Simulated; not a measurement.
# ZrB2 (P6/mmm): phonons up a ladder of methods, part 3 of 3

Wanted: the same phonon run on ZrB2 (P6/mmm) at several levels of theory.

DFT PBEsol, scalar-relativistic, plane waves, PAW; PAW set soft_1 (the session's first sound run).

So far, highest optical mode at the zone centre (no LO-TO term) (cm⁻¹): step 4 (phonons at this level, cutoff 420 eV, level PBEsol, PAW …) 787; step 6 (LDA, PAW; PAW set soft_1, cell volume -1.9 %) 797; step 8 (PBE, PAW; PAW set soft_1, cell volume +2.0 %) 767.

### 10. Phonons at this level, cutoff 420 eV, level PBE+D3(BJ), PAW; PAW set soft 1

Level of this step: DFT PBE+D3(BJ), scalar-relativistic, plane waves, PAW; PAW set soft_1.

Phonons at this level's own cell.

input.yaml reads:

```yaml
crystal:
  lattice:
    - [3.1444759371, 0.0, 0.0]
    - [-1.5722379686, 2.7231960432, 0.0]
    - [0.0, 0.0, 3.5103337304]
  atoms:
    - { symbol: Zr, position: [0.0, 0.0, 0.0] }
    - { symbol: B, position: [0.3333333333, 0.6666666667, 0.5] }
    - { symbol: B, position: [0.6666666667, 0.3333333333, 0.5] }
kpoints:
  mp_grid: { grid: [15, 15, 12] }
hamiltonian:
  xc: pbe
  dispersion: d3bj
  pseudopotentials: { kind: paw, paw: { folder: soft_1 } }
scf:
  occupations: { method: methfessel_paxton, width: 0.2 }
output:
  eigenvalues: true
phonons:
  method: dfpt
```

The run is started by

```bash
> dft run input.yaml --threads 4 --pin off --max-ram 16384MiB --backend cpu --events-out ev --progress --plain --runs-dir out
```

Numbers of over 12 decimals in the logs are rounded to 6 here.

Log:

```text
[...]
Crystal: 3 atoms, lattice volume = 30.059 Å³
Basis set: ecut = 420 eV, 563 PW (Γ), exchange–correlation on 48×48×48 points (8 copies of the dense FFT grid, shifted against one another)
Bands: 13, of which v1, the nominal top of the filled ones, is band 9 counted from 1 (8 counted from 0)
Symmetry: 24 space group operations
k-points: 448 of 2700 (irreducible under 4 space group operations, time reversal used)
[...]
pairwise dispersion correction: d3bj (s6 = 1.0, s8 = 0.7875, a1 = 0.4289, a2_bohr = 4.4407), with the weights of each atom's references fixed at the reference crystal's, and the forces and stress that the weights' published response gives there kept as a pressure on the atom's counted neighbours (hamiltonian.dispersion)
  ASR residual per site (eV/Å²): 1.24e-4 2.64e-6 2.64e-6
  Γ frequencies (cm⁻¹): 0.00 0.00 0.00 464.78 464.78 488.97 576.50 796.93 796.93
[...]
[key lines of the parts left out:]
SCF converged after 8 iterations
Free energy (F): -4499.928643 eV
Fermi energy:    16.120301 eV
```

Wall time 19 s (4 threads of Arm Neoverse V1, shared host); peak memory 0.82 GiB.

Patterns of degenerate modes are one choice out of their space. The modes at Γ (shares of kinetic energy by element, %):

```
mode  frequency (cm⁻¹)  symmetry  Zr %  B %
   1               0.0  acoustic    81   19
   2               0.0  acoustic    81   19
   3               0.0  acoustic    81   19
   4             464.8       E1u    19   81
   5             464.8       E1u    19   81
   6             489.0       A2u    19   81
   7             576.5       B1g     0  100
   8             796.9       E2g     0  100
   9             796.9       E2g     0  100
```

The highest optical mode at the zone centre (no LO-TO term) is 796.9 cm⁻¹, +9.4 cm⁻¹ against the base run, at a volume -0.6 % from the base. Acoustic zeros apart, the lowest mode solved is real, 465 cm⁻¹.

### 11. Relaxation at the next level, cutoff 500 eV, level r2SCAN, PAW; PAW set soft 1

The meta-GGA r2SCAN uses the kinetic energy density and often gives cells nearer experiment than a GGA. The cell is relaxed at this level first, starting from the base cell; the level goes from PBEsol, PAW; PAW set soft_1 to r2SCAN, PAW; PAW set soft_1, with a cutoff of 500 eV.

This step: DFT r2SCAN, scalar-relativistic, plane waves, PAW; PAW set soft_1.

input.yaml reads:

```yaml
crystal:
  lattice:
    - [3.1547390766, 0.0, 0.0]
    - [-1.5773695383, 2.7320841826, 0.0]
    - [0.0, 0.0, 3.5074356354]
  atoms:
    - { symbol: Zr, position: [0.0, 0.0, 0.0] }
    - { symbol: B, position: [0.3333333333, 0.6666666667, 0.5] }
    - { symbol: B, position: [0.6666666667, 0.3333333333, 0.5] }
kpoints:
  mp_grid: { grid: [15, 15, 12] }
hamiltonian:
  xc: r2scan
  pseudopotentials: { kind: paw, paw: { folder: soft_1 } }
scf:
  occupations: { method: methfessel_paxton, width: 0.2 }
output:
  forces: true
  stress: true
  eigenvalues: true
  write_density: true
  write_potential: true
  elf: true
  volumetric_format: npy
relax:
  adjacent_minimum: "off"
  f_tol: 0.001
  max_steps: 60
  cell: { stress_tol: 0.01 }
```

Log:

```text
[...]
Crystal: 3 atoms, lattice volume = 30.231 Å³
Basis set: ecut = 500 eV, 769 PW (Γ), exchange–correlation on 96×96×108 points (64 copies of the dense FFT grid, shifted against one another)
Bands: 13, of which v1, the nominal top of the filled ones, is band 9 counted from 1 (8 counted from 0)
Symmetry: 24 space group operations
[...]
k-points: 189 of 2700
[...]
k-point 188: bands = [... 5 lower, 6.4373, 10.5205, 12.9087, 12.9087, 20.0569, 22.0216, 22.0216, 22.6183]
--- Relaxed structure (5 steps of the walk, 5 accepted, 1 SCFs on fresh bases) ---
[...]
cell:  # Å, volume = 30.8587 Å³
    - [3.167194, 0, 0]
    - [-1.583597, 2.742870, 0]
    - [0, 0, 3.552204]
  atoms:
    - { symbol: Zr, position: [0, 0, 0] }
    - { symbol: B, position: [0.333333, 0.666667, 0.5] }
    - { symbol: B, position: [0.666667, 0.333333, 0.5] }
[key lines of the parts left out:]
SCF converged after 6 iterations
Free energy (F): -4511.357534 eV
Fermi energy:    15.808748 eV
P = ⅓ Tr σ = 0.0046 GPa (0.046 kbar)
```

The job ended after 17 s (4 threads; peak memory 0.47 GiB; 63 s of CPU time).

The steps of the relaxation:

```
step  energy less that of the first step (eV)  largest force component (eV/Å)  pressure (GPa)  volume (Å³)
   1                                   0.0000                          0.0000            5.08        30.23
   2                                  -0.0044                          0.0000           -2.51        31.21
   3                                  -0.0106                          0.0000           -0.50        30.92
   4                                  -0.0108                          0.0000           -0.01        30.86
   5                                  -0.0108                          0.0000            0.00        30.86
  6*                                  -0.0112                          0.0000            0.00        30.86
```

Relaxation steps marked * repeat the geometry before them on a plane-wave basis chosen anew for their cell, so energy and pressure can jump there.

The run keeps the 24 symmetry operations that it works with, so distortions that break them were not tested.

```
conventional cell, symmetrised  before  after  change
                         a (Å)   3.155  3.167  +0.4 %
                         b (Å)   3.155  3.167  +0.4 %
                         c (Å)   3.507  3.552  +1.3 %
              volume (Å³/atom)   10.08  10.29  +2.1 %
```

Final coordinates:

```xyz
3
Lattice="3.1672 0.0000 0.0000 -1.5836 2.7429 0.0000 0.0000 0.0000 3.5522" Properties=species:S:1:pos:R:3 pbc="T T T"
Zr    0.0000    0.0000    0.0000
B     0.0000    1.8286    1.7761
B     1.5836    0.9143    1.7761
```

The volume is 10.29 Å³/atom, +2.1 % against the base level.

The cell grew by 2.1 % in volume.

### 12. Phonons at this level, cutoff 500 eV, level r2SCAN, PAW; PAW set soft 1

Phonons at this level's own cell.

input.yaml, the sections that differ from step 11:

```yaml
crystal:
  lattice:
    - [3.1671935804, 0.0, 0.0]
    - [-1.5835967902, 2.7428700994, 0.0]
    - [0.0, 0.0, 3.5522044936]
  atoms:
    - { symbol: Zr, position: [0.0, 0.0, 0.0] }
    - { symbol: B, position: [0.3333333333, 0.6666666667, 0.5] }
    - { symbol: B, position: [0.6666666667, 0.3333333333, 0.5] }
output:
  eigenvalues: true
phonons:
  method: dfpt
# kpoints, hamiltonian, scf: as in step 11
# relax: removed
```

Log:

```text
[...]
Crystal: 3 atoms, lattice volume = 30.859 Å³
Basis set: ecut = 500 eV, 787 PW (Γ), exchange–correlation on 120×120×135 points (125 copies of the dense FFT grid, shifted against one another)
Bands: 13, of which v1, the nominal top of the filled ones, is band 9 counted from 1 (8 counted from 0)
Symmetry: 24 space group operations
k-points: 728 of 2700 (irreducible under 2 space group operations, time reversal used)
[...]
k-point 2: bands = [... 5 lower, 11.2045, 13.3477, 13.3477, 14.9827, 17.9746, 17.9746, 19.3593, 19.3593]
  k-point 727: bands = [... 5 lower, 8.6036, 10.3671, 12.1853, 14.8563, 16.1438, 17.6804, 21.2556, 22.4519]
[...]
ASR residual: 2.124e-4 → 0.000e0 eV/Å²; symmetrization residual: 4.056e-6 eV/Å²
  ASR residual per site (eV/Å²): 1.97e-4 2.12e-4 2.12e-4
  Γ frequencies (cm⁻¹): 0.00 0.00 0.00 454.17 454.17 469.33 565.04 776.34 776.34
[...]
[key lines of the parts left out:]
SCF converged after 10 iterations
Free energy (F): -4511.357533 eV
Fermi energy:    15.808748 eV
```

It took 2.1 min on 4 threads; peak memory 1.5 GiB; 7.9 min of CPU time.

The highest optical mode at the zone centre (no LO-TO term) is 776.3 cm⁻¹, -11.1 cm⁻¹ against the base run, at a volume +2.1 % from the base. Acoustic zeros apart, the lowest mode solved is real, 454 cm⁻¹.

### 13. The series together

Times are for 4 threads of Arm Neoverse V1, shared host. The runs compared:

```
no.                            level  highest optical mode at the zone centre (no LO-TO term) (cm⁻¹)  volume per atom (Å³)  lowest optical zone-centre mode (cm⁻¹)     time  memory (GiB)
  1      PBEsol, PAW; PAW set soft_1                                                           787.5                 10.08                                   461.8     19 s          0.83
  2         LDA, PAW; PAW set soft_1                                                           796.6                 9.886                                   467.7     18 s          0.81
  3         PBE, PAW; PAW set soft_1                                                           767.3                 10.28                                   448.9     19 s          0.83
  4  PBE+D3(BJ), PAW; PAW set soft_1                                                           796.9                 10.02                                   464.8     19 s          0.82
  5      r2SCAN, PAW; PAW set soft_1                                                           776.3                 10.29                                   454.2  2.1 min           1.5
```

### 14. The ladder

All rungs together, with their cost.

Cost is the CPU time of the rung's last relaxation and its phonon run. Ladder, by row:

```
                          level  volume (Å³/atom)  gap on mesh (eV)  highest optical mode at Γ (cm⁻¹)  lowest solved mode, acoustic zeros apart (cm⁻¹)  highest frequency (cm⁻¹)  zero-point energy (eV/cell)  mean ε∞  core-minutes
    PBEsol, PAW; PAW set soft_1             10.08                 0                             787.5                                            461.8                         –                            –        –           1.4
       LDA, PAW; PAW set soft_1             9.886                 0                             796.6                                            467.7                         –                            –        –           1.7
       PBE, PAW; PAW set soft_1             10.28                 0                             767.3                                            448.9                         –                            –        –           1.8
PBE+D3(BJ), PAW; PAW set soft_1             10.02                 0                             796.9                                            464.8                         –                            –        –           1.5
    r2SCAN, PAW; PAW set soft_1             10.29                 0                             776.3                                            454.2                         –                            –        –           8.9
```

### 15. Outcome

| Quantity | Value |
| --- | --- |
| highest optical mode at the zone centre (no LO-TO term), PBEsol, PAW; PAW set soft_1 | 787 cm⁻¹ |
| highest optical mode at the zone centre (no LO-TO term), LDA, PAW; PAW set soft_1 | 797 cm⁻¹ |
| highest optical mode at the zone centre (no LO-TO term), PBE, PAW; PAW set soft_1 | 767 cm⁻¹ |
| highest optical mode at the zone centre (no LO-TO term), PBE+D3(BJ), PAW; PAW set soft_1 | 797 cm⁻¹ |
| highest optical mode at the zone centre (no LO-TO term), r2SCAN, PAW; PAW set soft_1 | 776 cm⁻¹ |

What this shows: By the CPU time of the phonon run, the cheapest rung within 2 % of the dearest one (r2SCAN, PAW; PAW set soft_1, 776 cm⁻¹) in this frequency is PBEsol, PAW; PAW set soft_1 (787 cm⁻¹). Cost alone does not say which rung is right; that takes a measurement or a higher method. Across the rungs the highest optical mode at the zone centre (no LO-TO term) spans 767 cm⁻¹ (PBE, PAW; PAW set soft_1) to 797 cm⁻¹ (PBE+D3(BJ), PAW; PAW set soft_1), a spread of 3.8 % of the base value, while the cell spans 9.89 (LDA, PAW; PAW set soft_1) to 10.29 Å³/atom (r2SCAN, PAW; PAW set soft_1). The phonon runs cost from 67 s (LDA, PAW; PAW set soft_1) to 7.9 min (r2SCAN, PAW; PAW set soft_1) of CPU time. The lowest optical mode at Γ spans 449 cm⁻¹ (PBE, PAW; PAW set soft_1) to 468 cm⁻¹ (LDA, PAW; PAW set soft_1). With no gap, or one that is small against the smearing, the frequencies hang on the k mesh and the smearing, most of all near Kohn anomalies. The PAW files were made for PBE and serve the other functionals too. In the phonons the program treats the change of the C6 weights of the dispersion term with coordination only in part. These are harmonic frequencies at zero temperature: anharmonic shifts, linewidths and thermal expansion are left out.

[Logs are printed without paths, hosts, clocks, repeated set-up lines and the standing remarks that a program may print on its own settings, such as how far it seeks lower states.]

[Hosts, paths, dates, database ids (printed as entryN), source tags and the programs' standing remarks are cut or masked in the printed files.]
